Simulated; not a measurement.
# What AlPt (Pm-3m) distorts into

Wanted: the energy along a soft mode of AlPt (Pm-3m) and the structure at the end.

Main program and level: unnamed code; DFT LDA, scalar-relativistic, plane waves, PAW.

## Step 1: The starting structure

Symmetry: Pm-3m, No. 221, cubic system. Conventional cell: a = 3.039 Å, b = 3.039 Å, c = 3.039 Å, α = 90.00°, β = 90.00°, γ = 90.00°. Al has 8 Pt at 2.63 Å nearest. Pt has 8 Al at 2.63 Å nearest. Farther neighbours are not listed.

## Step 2: Response at finite wavevector

The cell comes from relaxations at this level that are not shown. Stability and thermal properties need the whole zone. Linear response on a 4×4×4 q mesh gives force constants as far as a supercell of that size would.

The input, input.yaml:

```yaml
crystal:
  lattice:
    - [3.038675417, 0.0, 0.0]
    - [0.0, 3.038675417, 0.0]
    - [0.0, 0.0, 3.038675417]
  atoms:
    - { symbol: Al, position: [0.0, 0.0, 0.0] }
    - { symbol: Pt, position: [0.5, 0.5, 0.5] }
kpoints:
  mp_grid: { grid: [16, 16, 16] }
hamiltonian:
  xc: lda
scf:
  occupations: { method: methfessel_paxton, width: 0.2 }
output:
  eigenvalues: true
phonons:
  method: dfpt
  qmesh: [4, 4, 4]
  temperatures: { t_max: 1000, t_step: 50 }
  qpath:
    path:
      - [[0.0, 0.0, 0.0], [0.0, 0.5, 0.0], [0.5, 0.5, 0.0], [0.0, 0.0, 0.0], [0.5, 0.5, 0.5], [0.0, 0.5, 0.0]]
      - [[0.5, 0.5, 0.5], [0.5, 0.5, 0.0]]
    npoints: 10
```

On the command line:

```console
> dft run input.yaml --threads 4 --pin off --max-ram 7168MiB --backend cpu --events-out ev --progress --plain --runs-dir out
```

Numbers of over 12 decimals in the logs are rounded to 6 here.

The log of the run:

```text
Engine: dft, aarch64-unknown-linux-gnu
Pseudopotentials: kind: paw
Pseudopotential: Al, paw, valence charge 3, recommended cutoff 420 eV (normal), Al.paw
Pseudopotential: Pt, paw, valence charge 18, recommended cutoff 420 eV (normal), Pt.paw
Functional definition: SPW92
  exchange = slater_x
  correlation = pw_c
Crystal: 2 atoms, lattice volume = 28.058 Å³
Basis set: ecut = 420 eV, 515 PW (Γ), exchange–correlation on 48×48×48 points (8 copies of the dense FFT grid, shifted against one another)
Bands: 15, of which v1, the nominal top of the filled ones, is band 11 counted from 1 (10 counted from 0)
Symmetry: 48 space group operations
k-points: 165 of 4096
Non-local potential: Al, projectors of the file, l = 0: 2, l = 1: 2, l = 2: 1
Non-local potential: Pt, projectors of the file, l = 0: 3, l = 1: 2, l = 2: 2, l = 3: 1
PAW form: soft (Blöchl's): semilocal exchange-correlation on the pseudo side does not see the compensation charge
PAW frozen core: Al, regenerated for the run's functional, and the local potential with it (the file was generated under x = pbe(κ = 0.804, μ = 0.219515), c = pbe(β = 0.066725))
PAW frozen core: Pt, regenerated for the run's functional, and the local potential with it (the file was generated under x = pbe(κ = 0.804, μ = 0.219515), c = pbe(β = 0.066725))
PAW one-centre angular grid: Al, 110 points (default); XC on 64 Gauss nodes
PAW one-centre angular grid: Pt, 590 points (default); XC on 64 Gauss nodes
Initial density: superposition of atomic densities (neutral atoms: chi_scale 0, normalization atom), corrected by the library's trained network
Initial wavefunctions: pseudopotential atomic-orbital guess
Functional: x = slater, c = lda
SCF iter   1: F=—  HF=-12759.771459 eV  |F-HF|=—  |Δ(HF+E_count)|=         —  Δρ=4.15e-3  dr2=1.69e-3  ethr=1.77e-3  ⟨swp⟩=4.9  Hψ=11700  notcnv=0
preconditioner: auto → none  [metal: Δε(μ)=0.076 eV  Ē_g=10.677 eV  σ=0.200 eV  W_gap=0.31  n_scr=6 (ndim 8)  ℏωp=25.3 eV  f_vac=0.000  D(μ)=0.54/eV (n_scr^D=0)  sad-step TF]
SCF iter   2: F=—  HF=-12759.772150 eV  |F-HF|=—  |Δ(HF+E_count)|=   6.91e-4  S|Δr|=    0.00e0  Δρ=2.44e-3  dr2=8.13e-4  ethr=8.04e-6  ⟨swp⟩=2.1  Hψ=4677  notcnv=0
SCF iter   3: F=—  HF=-12759.772041 eV  |F-HF|=—  |Δ(HF+E_count)|=   1.09e-4  S|Δr|=    0.00e0  Δρ=3.56e-4  dr2=1.81e-5  ethr=3.87e-6  ⟨swp⟩=2.2  Hψ=4139  notcnv=0
SCF iter   4: F=—  HF=-12759.772035 eV  |F-HF|=—  |Δ(HF+E_count)|=   5.78e-6  S|Δr|=    0.00e0  Δρ=8.85e-5  dr2=2.65e-6  ethr=8.64e-8  ⟨swp⟩=2.0  Hψ=4157  notcnv=0
SCF iter   5: F=—  HF=-12759.772035 eV  |F-HF|=—  |Δ(HF+E_count)|=   6.30e-7  S|Δr|=    0.00e0  Δρ=3.88e-5  dr2=4.73e-7  ethr=1.26e-8  ⟨swp⟩=1.3  Hψ=2630  notcnv=0
SCF iter   6: F=—  HF=-12759.772034 eV  |F-HF|=—  |Δ(HF+E_count)|=   9.96e-7  S|Δr|=    0.00e0  Δρ=9.90e-6  dr2=2.37e-8  ethr=2.25e-9  ⟨swp⟩=2.4  Hψ=3278  notcnv=0
SCF iter   7: F=—  HF=-12759.772034 eV  |F-HF|=—  |Δ(HF+E_count)|=   6.38e-9  S|Δr|=    0.00e0  Δρ=6.94e-7  dr2=1.31e-10  ethr=1.13e-10  ⟨swp⟩=2.6  Hψ=3902  notcnv=0
SCF iter   8: F=-12759.772034 eV  HF=-12759.772034 eV  |F-HF|=1.82e-12  |Δ(HF+E_count)|=  1.09e-11  S|Δr|=    0.00e0  Δρ=4.97e-8  dr2=3.78e-13  ethr=1.00e-12  ⟨swp⟩=5.9  Hψ=10083  notcnv=0
SCF 1 converged in 8 iterations: F = -12759.772034 eV  dr2 = 3.78e-13
  greatest PAW one-centre occupation: 1.000 electrons in one spin orbital (limit 2), on the Pt atom at site 1 (counted from 0), in its partial waves of l = 0
phonons: the bands overlap, so this run is a metal and interpolates without the dipole-dipole term. If the crystal is really an insulator or semiconductor, its LO-TO splitting is missing
NSCF: frozen V_eff on 165 k-points
NSCF: frozen V_eff on 405 k-points
DFPT response loops at q = (0, 0, 0) (fractional): preconditioner auto → Kerker (q_TF=auto, 2.600 Å⁻¹) (partly filled bands, converged f_vac=0.000); β = 1.00, the filter's whole step (`scf.mixing.beta` (0.50) is not read by the response loops under this deck's `scf.mixing.preconditioner`; to damp them name `kerker` or `kerker_dos`, under which they read `scf.mixing.beta`, and type it under 1.00, their step now; both keys bind the ground state too); Broyden in place of MSR1
NSCF: frozen V_eff on 2592 k-points
DFPT response loops at q = (0, 0, 0.25) (fractional): mixed as the last ones told, above
NSCF: frozen V_eff on 1458 k-points
DFPT response loops at q = (0, 0, -0.5) (fractional): mixed as the last ones told, above
NSCF: frozen V_eff on 4608 k-points
DFPT response loops at q = (0, 0.25, 0.25) (fractional): mixed as the last ones told, above
NSCF: frozen V_eff on 2592 k-points
DFPT response loops at q = (0, 0.25, -0.5) (fractional): mixed as the last ones told, above
NSCF: frozen V_eff on 1458 k-points
DFPT response loops at q = (0, -0.5, -0.5) (fractional): mixed as the last ones told, above
NSCF: frozen V_eff on 4352 k-points
DFPT response loops at q = (0.25, 0.25, 0.25) (fractional): mixed as the last ones told, above
NSCF: frozen V_eff on 4608 k-points
DFPT response loops at q = (0.25, 0.25, -0.5) (fractional): mixed as the last ones told, above
NSCF: frozen V_eff on 2592 k-points
DFPT response loops at q = (0.25, -0.5, -0.5) (fractional): mixed as the last ones told, above
NSCF: frozen V_eff on 810 k-points
DFPT response loops at q = (-0.5, -0.5, -0.5) (fractional): mixed as the last ones told, above
SCF converged after 8 iterations
Stability not checked: this state was not tested for a lower state beside it, because cold or Methfessel-Paxton smearing, or corrected tetrahedra, fill the levels in a way that the test cannot read (fill_not_monotonic; see scf.lower_state_search)
Free energy (F): -12759.772034 eV
Harris-Foulkes:  -12759.772034 eV  (|F-HF|=1.82e-12)
Internal energy: -12759.773382 eV  (E = F + TS)
E sigma→0 (E₀):  -12759.772371 eV
Entropy (-TS):   0.001348 eV (0.674 meV/atom)
Fermi energy:    17.756039 eV
--- Per-component energies (eV) ---
  E_band       = -207.208870
  E_kinetic    = 667.761835
  E_local      = -2097.700049  (includes V_loc(G=0)·N_el)
  E_nonlocal   = 216.614147
  E_hartree    = 820.946221
  E_xc         = -302.617212
  E_vxc        = -335.842115  (∫ρ·V_xc dr)
  E_paw        = -9621.434885  (= ΣΔE_a)
  E_vpaw       = -299.935271  (= ΣTr[D̂ρ^β])
  E_aug_tail   = 0.000171  (compensation charges beyond the density's cutoff)
  E_ewald      = -2443.863196
  E_core_change = 0.519586  (= ΣΔE_core)
  E_smearing   = 0.001348  (= −TS)
  E_closure    = 0.000000  (closes the sum)
  Σ components = -12759.772034   (vs F -12759.772034, Δ=0.00e0)
--- Band table (eV; the first three rows and the last of 165) ---
  k-point 0: bands = [... 7 lower, 14.9765, 14.9765, 14.9765, 21.6592, 21.6592, 21.6592, 26.9771, 26.9771]
  k-point 1: bands = [... 7 lower, 14.8989, 14.8989, 14.9845, 21.2109, 21.7974, 21.7974, 26.8220, 27.2045]
  k-point 2: bands = [... 7 lower, 14.6905, 14.6905, 15.0074, 20.2161, 22.1872, 22.1872, 26.4043, 27.4335]
  k-point 164: bands = [... 7 lower, 16.3925, 16.3925, 18.4422, 19.4728, 19.4728, 19.4728, 22.8210, 24.0962]
--- Phonons (Γ-DFPT): 2 representative perturbations + reference (Σ response iterations 7) ---
  ASR residual: 4.527e-5 → 0.000e0 eV/Å²; symmetrization residual: 1.223e-6 eV/Å²
  ASR residual per site (eV/Å²): 3.38e-6 4.53e-5
  Γ frequencies (cm⁻¹): 0.00 0.00 0.00 225.83 225.83 225.83
--- Phonons (arbitrary-q DFPT): 10 irreducible q on the 4×4×4 mesh ---
  q = [0.0000, 0.0000, 0.0000] (star 1, of the zone-centre solve; hermiticity 5.50e-7, symmetrization 1.36e-12): -0.00 -0.00 0.00 225.83 225.83 225.83
  q = [0.0000, 0.0000, 0.2500] (star 6, 4 solved perturbations in 4032 linear systems a pass and spin channel, the states on 1296 of 4096 k-point pairs; hermiticity 1.13e-7, symmetrization 3.90e-13): 52.54 52.54 78.66 235.97 235.97 299.85
  q = [0.0000, 0.0000, -0.5000] (star 3, 4 solved perturbations in 2268 linear systems a pass and spin channel, the states on 729 of 4096 k-point pairs; hermiticity 6.91e-14, symmetrization 3.44e-13): 51.43 51.43 119.82 249.47 249.47 358.24
  q = [0.0000, 0.2500, 0.2500] (star 12, 4 solved perturbations in 7056 linear systems a pass and spin channel, the states on 2304 of 4096 k-point pairs; hermiticity 6.06e-8, symmetrization 1.46e-14): -28.58 59.64 75.17 233.77 262.17 309.61
  q = [0.0000, 0.2500, -0.5000] (star 12, 6 solved perturbations on 1296 of 4096 k-point pairs; hermiticity 3.05e-7, symmetrization 1.55e-14): 31.56 52.38 93.21 233.86 270.90 323.98
  q = [0.0000, -0.5000, -0.5000] (star 3, 4 solved perturbations in 2268 linear systems a pass and spin channel, the states on 729 of 4096 k-point pairs; hermiticity 6.04e-7, symmetrization 1.48e-13): 41.65 61.16 61.16 218.64 289.01 289.01
  q = [0.2500, 0.2500, 0.2500] (star 8, 2 solved perturbations on 2176 of 4096 k-point pairs; hermiticity 3.24e-7, symmetrization 4.66e-13): 18.00 18.00 68.27 267.79 267.79 290.27
  q = [0.2500, 0.2500, -0.5000] (star 12, 4 solved perturbations in 7056 linear systems a pass and spin channel, the states on 2304 of 4096 k-point pairs; hermiticity 3.42e-7, symmetrization 2.72e-13): 5.26 18.71 80.93 257.82 275.36 308.85
  q = [0.2500, -0.5000, -0.5000] (star 6, 4 solved perturbations in 4032 linear systems a pass and spin channel, the states on 1296 of 4096 k-point pairs; hermiticity 4.18e-7, symmetrization 3.53e-13): 35.09 71.23 71.23 263.45 295.62 295.62
  q = [-0.5000, -0.5000, -0.5000] (star 1, 2 solved perturbations on 405 of 4096 k-point pairs; hermiticity 2.33e-13, symmetrization 1.22e-12): 77.03 77.03 77.03 301.82 301.82 301.82
  sum rule: each row above includes the acoustic sum rule's correction from the zone centre's row sums; it moved no ω² by more than (0.25 cm⁻¹)²
  mesh force constants: q→R imaginary residual 2.95e-18; ASR residual 4.527e-5 → 0.000e0 eV/Å²; symmetrization residual 6.217e-15 eV/Å²
  interpolated dispersion: 62 rows × 6 modes
  density of states and harmonic sums: on the 20×20×20 q-mesh, interpolated from the force constants of a 4×4×4 supercell (no non-analytic term)
  largest difference from the sums on the solved wave vectors: F 6.85e-3 eV, S 1.72e-5 and C_V 1.04e-5 eV/K
  zero-point energy: 0.060441 eV/cell   skipped modes (ω ≤ 0): 34, of them read as no rigid motion or as one in doubt: 31 (1.140e-1 modes/cell left out, lowest -31.83 cm⁻¹)   left out of the sums: 1.91e-2 of the cell's modes: C_V's classical limit lies that fraction below 3 k_B per atom; for a crystal, a wire or a layer, F and S can be off by more, and a phonons.interpolated_qmesh denser along its periods is the remedy for the sampling
```

The job ended after 10 min (4 threads of Arm Neoverse N1, shared host; peak memory 2.4 GiB; 40 min of CPU time).

This step gave:

- volume per atom: 14.03 Å³
- gap on the k-mesh: 0 eV
- sum-rule residual before enforcement: 4.53e-5 eV/Å²
- lowest frequency on the path: -31.83 cm⁻¹
- point group: m-3m
- highest frequency on the path or at a solved wavevector: 358.2 cm⁻¹
- highest optical mode at the zone centre (no LO-TO term): 225.8 cm⁻¹
- lowest optical zone-centre mode: 225.8 cm⁻¹
- lowest mode on the q mesh (acoustic modes at Γ apart): -28.58 cm⁻¹

Frequencies (cm⁻¹) solved at each irreducible wavevector; negative means imaginary. Frequencies by wavevector, by row:

```csv
q in reciprocal lattice units,star,mode 1,mode 2,mode 3,mode 4,mode 5,mode 6
0 0 0,1,0,0,0,225.8,225.8,225.8
0 0 0.25,6,52.5,52.5,78.7,236,236,299.9
0 0 -0.5,3,51.4,51.4,119.8,249.5,249.5,358.2
0 0.25 0.25,12,-28.6,59.6,75.2,233.8,262.2,309.6
0 0.25 -0.5,12,31.6,52.4,93.2,233.9,270.9,324
0 -0.5 -0.5,3,41.6,61.2,61.2,218.6,289,289
0.25 0.25 0.25,8,18,18,68.3,267.8,267.8,290.3
0.25 0.25 -0.5,12,5.3,18.7,80.9,257.8,275.4,308.9
0.25 -0.5 -0.5,6,35.1,71.2,71.2,263.4,295.6,295.6
-0.5 -0.5 -0.5,1,77,77,77,301.8,301.8,301.8
```

Interpolated from a 4×4×4 q mesh. Phonon branches along the path, in cm⁻¹:

```csv
point,branch 1,branch 2,branch 3,branch 4,branch 5,branch 6
Γ,0,0,0,226,226,226
halfway,52,52,79,236,236,300
X,51,51,120,250,250,358
halfway,32,52,93,234,271,324
M,42,61,61,219,289,289
halfway,-29,60,75,234,262,310
Γ,0,0,0,226,226,226
halfway,18,18,68,268,268,290
R,77,77,77,302,302,302
halfway,5,19,81,258,275,309
X,51,51,120,250,250,358
jump to R,77,77,77,302,302,302
halfway,35,71,71,263,296,296
M,42,61,61,219,289,289
```

The phonon branches as a text plot (rows in cm⁻¹):

```
    350 |      ****                                    ***
    334 |     *    *                                  *
    318 |    *      *      ***                       *
    301 |   *        **  **   *             *********     ****
    285 |            ******          ********    ***       *  ***
    269 |          **      *** *        *          ***      **
    253 |  *   ****           * *   ****            ******
    236 |******   ***     ******** **                         *
    220 |**          *****       **                            **
    204 |
    188 |
    171 |
    155 |
    139 |
    123 |      ***                                      **
    106 |     *   **                                  **
     90 |    *      *                                *
     74 |   *        **  *******    *****   *********     *****
     58 |  ********** ***********        ****     *     ** *   **
     41 | **      * *******     ** *       *       *  **    ** **
     25 |**        *             *   ** ***        ****       *
      9 |*                         **  *            **
     -7 |                  **    **
    -24 |                    ****
         Γ      X      M          Γ            R        X|R     M
```

Symmetry leaves 10 wavevectors to solve. The lowest mode among them, the acoustic zeros apart, lies at q = (0, 0.25, 0.25) and is imaginary, 28.6i cm⁻¹, so the energy falls along it. Between them the interpolated path dips to 32i cm⁻¹.

## Step 3: The mode frozen in, largest atomic shift 0 Å

The mode followed lies at q = (0, 0.25, 0.25) with frequency 28.6i cm⁻¹, the softest among the wavevectors solved. At small amplitude the distorted cell has space group no. 51 by a symmetry search on the positions. The undistorted cell that holds it gives the zero of energy on the same k mesh.

System of this step: AlPt. Symmetry: Pm-3m, No. 221, cubic system. Conventional cell: a = 3.039 Å, b = 3.039 Å, c = 3.039 Å, α = 90.00°, β = 90.00°, γ = 90.00°. Al has 8 Pt at 2.63 Å nearest. Pt has 8 Al at 2.63 Å nearest. Farther neighbours are not listed.

The input, input.yaml:

```yaml
crystal:
  lattice:
    - [3.038675417, 0.0, 0.0]
    - [0.0, 3.038675417, -3.038675417]
    - [0.0, 6.077350834, 6.077350834]
  atoms:
    - { symbol: Al, position: [0.0, 0.5, 0.25] }
    - { symbol: Al, position: [0.0, 0.0, 0.5] }
    - { symbol: Al, position: [0.0, 0.5, 0.75] }
    - { symbol: Al, position: [0.0, 0.0, 0.0] }
    - { symbol: Pt, position: [0.5, 0.0, 0.25] }
    - { symbol: Pt, position: [0.5, 0.5, 0.5] }
    - { symbol: Pt, position: [0.5, 0.0, 0.75] }
    - { symbol: Pt, position: [0.5, 0.5, 0.0] }
kpoints:
  mp_grid: { grid: [12, 8, 4] }
hamiltonian:
  xc: lda
scf:
  occupations: { method: methfessel_paxton, width: 0.2 }
output:
  forces: true
  stress: true
  eigenvalues: true
```

The log of the run:

```text
[...]
Crystal: 8 atoms, lattice volume = 112.231 Å³
Basis set: ecut = 420 eV, 2165 PW (Γ)
Bands: 51, of which v1, the nominal top of the filled ones, is band 42 counted from 1 (41 counted from 0)
Symmetry: 32 space group operations
[...]
k-points: 105 of 384
[...]
k-point 0: bands = [... 38 lower, 14.9718, 14.9771, 16.3081, 18.7953, 18.9184, 18.9184, 20.0047, 20.0047, ... 5 higher]
  k-point 1: bands = [... 38 lower, 14.8823, 14.9234, 16.6140, 18.0634, 19.1690, 19.8044, 19.8691, 20.2467, ... 5 higher]
  k-point 2: bands = [... 38 lower, 14.7873, 14.7873, 17.2734, 17.2734, 19.6592, 19.6592, 20.6646, 20.6646, ... 5 higher]
  k-point 104: bands = [... 38 lower, 15.4338, 15.4338, 16.7877, 16.7877, 16.7877, 16.7877, 20.0108, 20.0108, ... 5 higher]
[key lines of the parts left out:]
SCF converged after 6 iterations
Free energy (F): -51039.087966 eV
Fermi energy:    17.768665 eV
P = ⅓ Tr σ = -0.0681 GPa (-0.681 kbar)
```

Elapsed: 11 s, on 4 threads; peak memory 0.81 GiB; 44 s of CPU time.

This step gave:

```
pressure                         : -0.06813 GPa
energy from the undistorted cell : 0 meV/atom
```

The run ends at a pressure of -0.07 GPa.

## Step 4: The mode frozen in, largest atomic shift 0.14 Å

The atoms are moved along the unstable eigenvector, the largest shift by 0.14 Å, with the cell fixed.

input.yaml, the sections that differ from step 3:

```yaml
crystal:
  lattice:
    - [3.038675417, 0.0, 0.0]
    - [0.0, 3.038675417, -3.038675417]
    - [0.0, 6.077350834, 6.077350834]
  atoms:
    - { symbol: Al, position: [0.0, 0.5, 0.25] }
    - { symbol: Al, position: [0.0, -0.0270180727, 0.5] }
    - { symbol: Al, position: [0.0, 0.5, 0.75] }
    - { symbol: Al, position: [0.0, 0.0270180727, 0.0] }
    - { symbol: Pt, position: [0.5, 0.0, 0.25] }
    - { symbol: Pt, position: [0.5, 0.467421677, 0.5] }
    - { symbol: Pt, position: [0.5, 0.0, 0.75] }
    - { symbol: Pt, position: [0.5, 0.532578323, 0.0] }
# kpoints, hamiltonian, scf, output: as in step 3
```

The log of the run:

```text
[...]
Crystal: 8 atoms, lattice volume = 112.231 Å³
Basis set: ecut = 420 eV, 2165 PW (Γ)
Bands: 51, of which v1, the nominal top of the filled ones, is band 42 counted from 1 (41 counted from 0)
Symmetry: 8 space group operations
[...]
k-points: 105 of 384
[...]
k-point 0: bands = [... 38 lower, 15.0029, 15.0140, 16.2638, 18.4103, 18.7166, 19.3144, 19.8580, 20.1180, ... 5 higher]
  k-point 1: bands = [... 38 lower, 14.9331, 14.9374, 16.5663, 17.9247, 19.0593, 19.7984, 19.8346, 20.2315, ... 5 higher]
  k-point 2: bands = [... 38 lower, 14.8521, 14.8521, 17.2016, 17.2016, 19.5736, 19.5736, 20.3432, 20.3432, ... 5 higher]
  k-point 104: bands = [... 38 lower, 15.5968, 15.5968, 16.7862, 16.7862, 16.8019, 16.8019, 19.7161, 19.7161, ... 5 higher]
[key lines of the parts left out:]
SCF converged after 7 iterations
Free energy (F): -51039.093182 eV
Fermi energy:    17.775459 eV
P = ⅓ Tr σ = -0.0396 GPa (-0.396 kbar)
```

Run time: 13 s. Hardware: 4 threads; peak memory 0.83 GiB; 52 s of CPU time.

This step gave:

- pressure: -0.03957 GPa
- energy from the undistorted cell: -0.425 meV/atom

The energy, extrapolated to zero smearing, is -0.42 meV/atom against the undistorted cell.

The run ends at a pressure of -0.04 GPa, with forces up to 0.011 eV/Å.

## Step 5: Energy along the mode, all amplitudes (two of the runs are shown above)

An imaginary frequency means negative curvature, so the energy should fall and then rise again as anharmonic terms take over.

Numbers from this step:

| Item | Value |
| --- | --- |
| depth at the lowest point sampled | 0.425 meV/atom |
| largest atomic shift at that point | 0.14 Å |

Table of energy from the parent by largest atomic shift:

```csv
largest atomic shift (Å),energy from the parent (meV/atom)
0.000,0
0.040,-0.073
0.080,-0.24
0.140,-0.425
0.220,0.221
0.320,5.41
```

Displacement at unit largest shift by atom:

```csv
atom,x (Å),y (Å),z (Å),size
Al1,0.000,0.000,0.000,0.000
Al2,0.000,-0.586,0.586,0.829
Al3,0.000,0.000,0.000,0.000
Al4,0.000,0.586,-0.586,0.829
Pt5,0.000,0.000,0.000,0.000
Pt6,0.000,-0.707,0.707,1.000
Pt7,0.000,0.000,0.000,0.000
Pt8,0.000,0.707,-0.707,1.000
```

The lowest of the steps tried is at 0.14 Å, 0.425 meV/atom below the parent; the bottom of the well need not coincide with a step.

(Part 1 of 3 ends here.)

[Logs are printed without paths, hosts, clocks, repeated set-up lines and the standing remarks that a program may print on its own settings, such as how far it seeks lower states.]

[Hosts, paths, dates, database ids (printed as entryN), source tags and the programs' standing remarks are cut or masked in the printed files.]
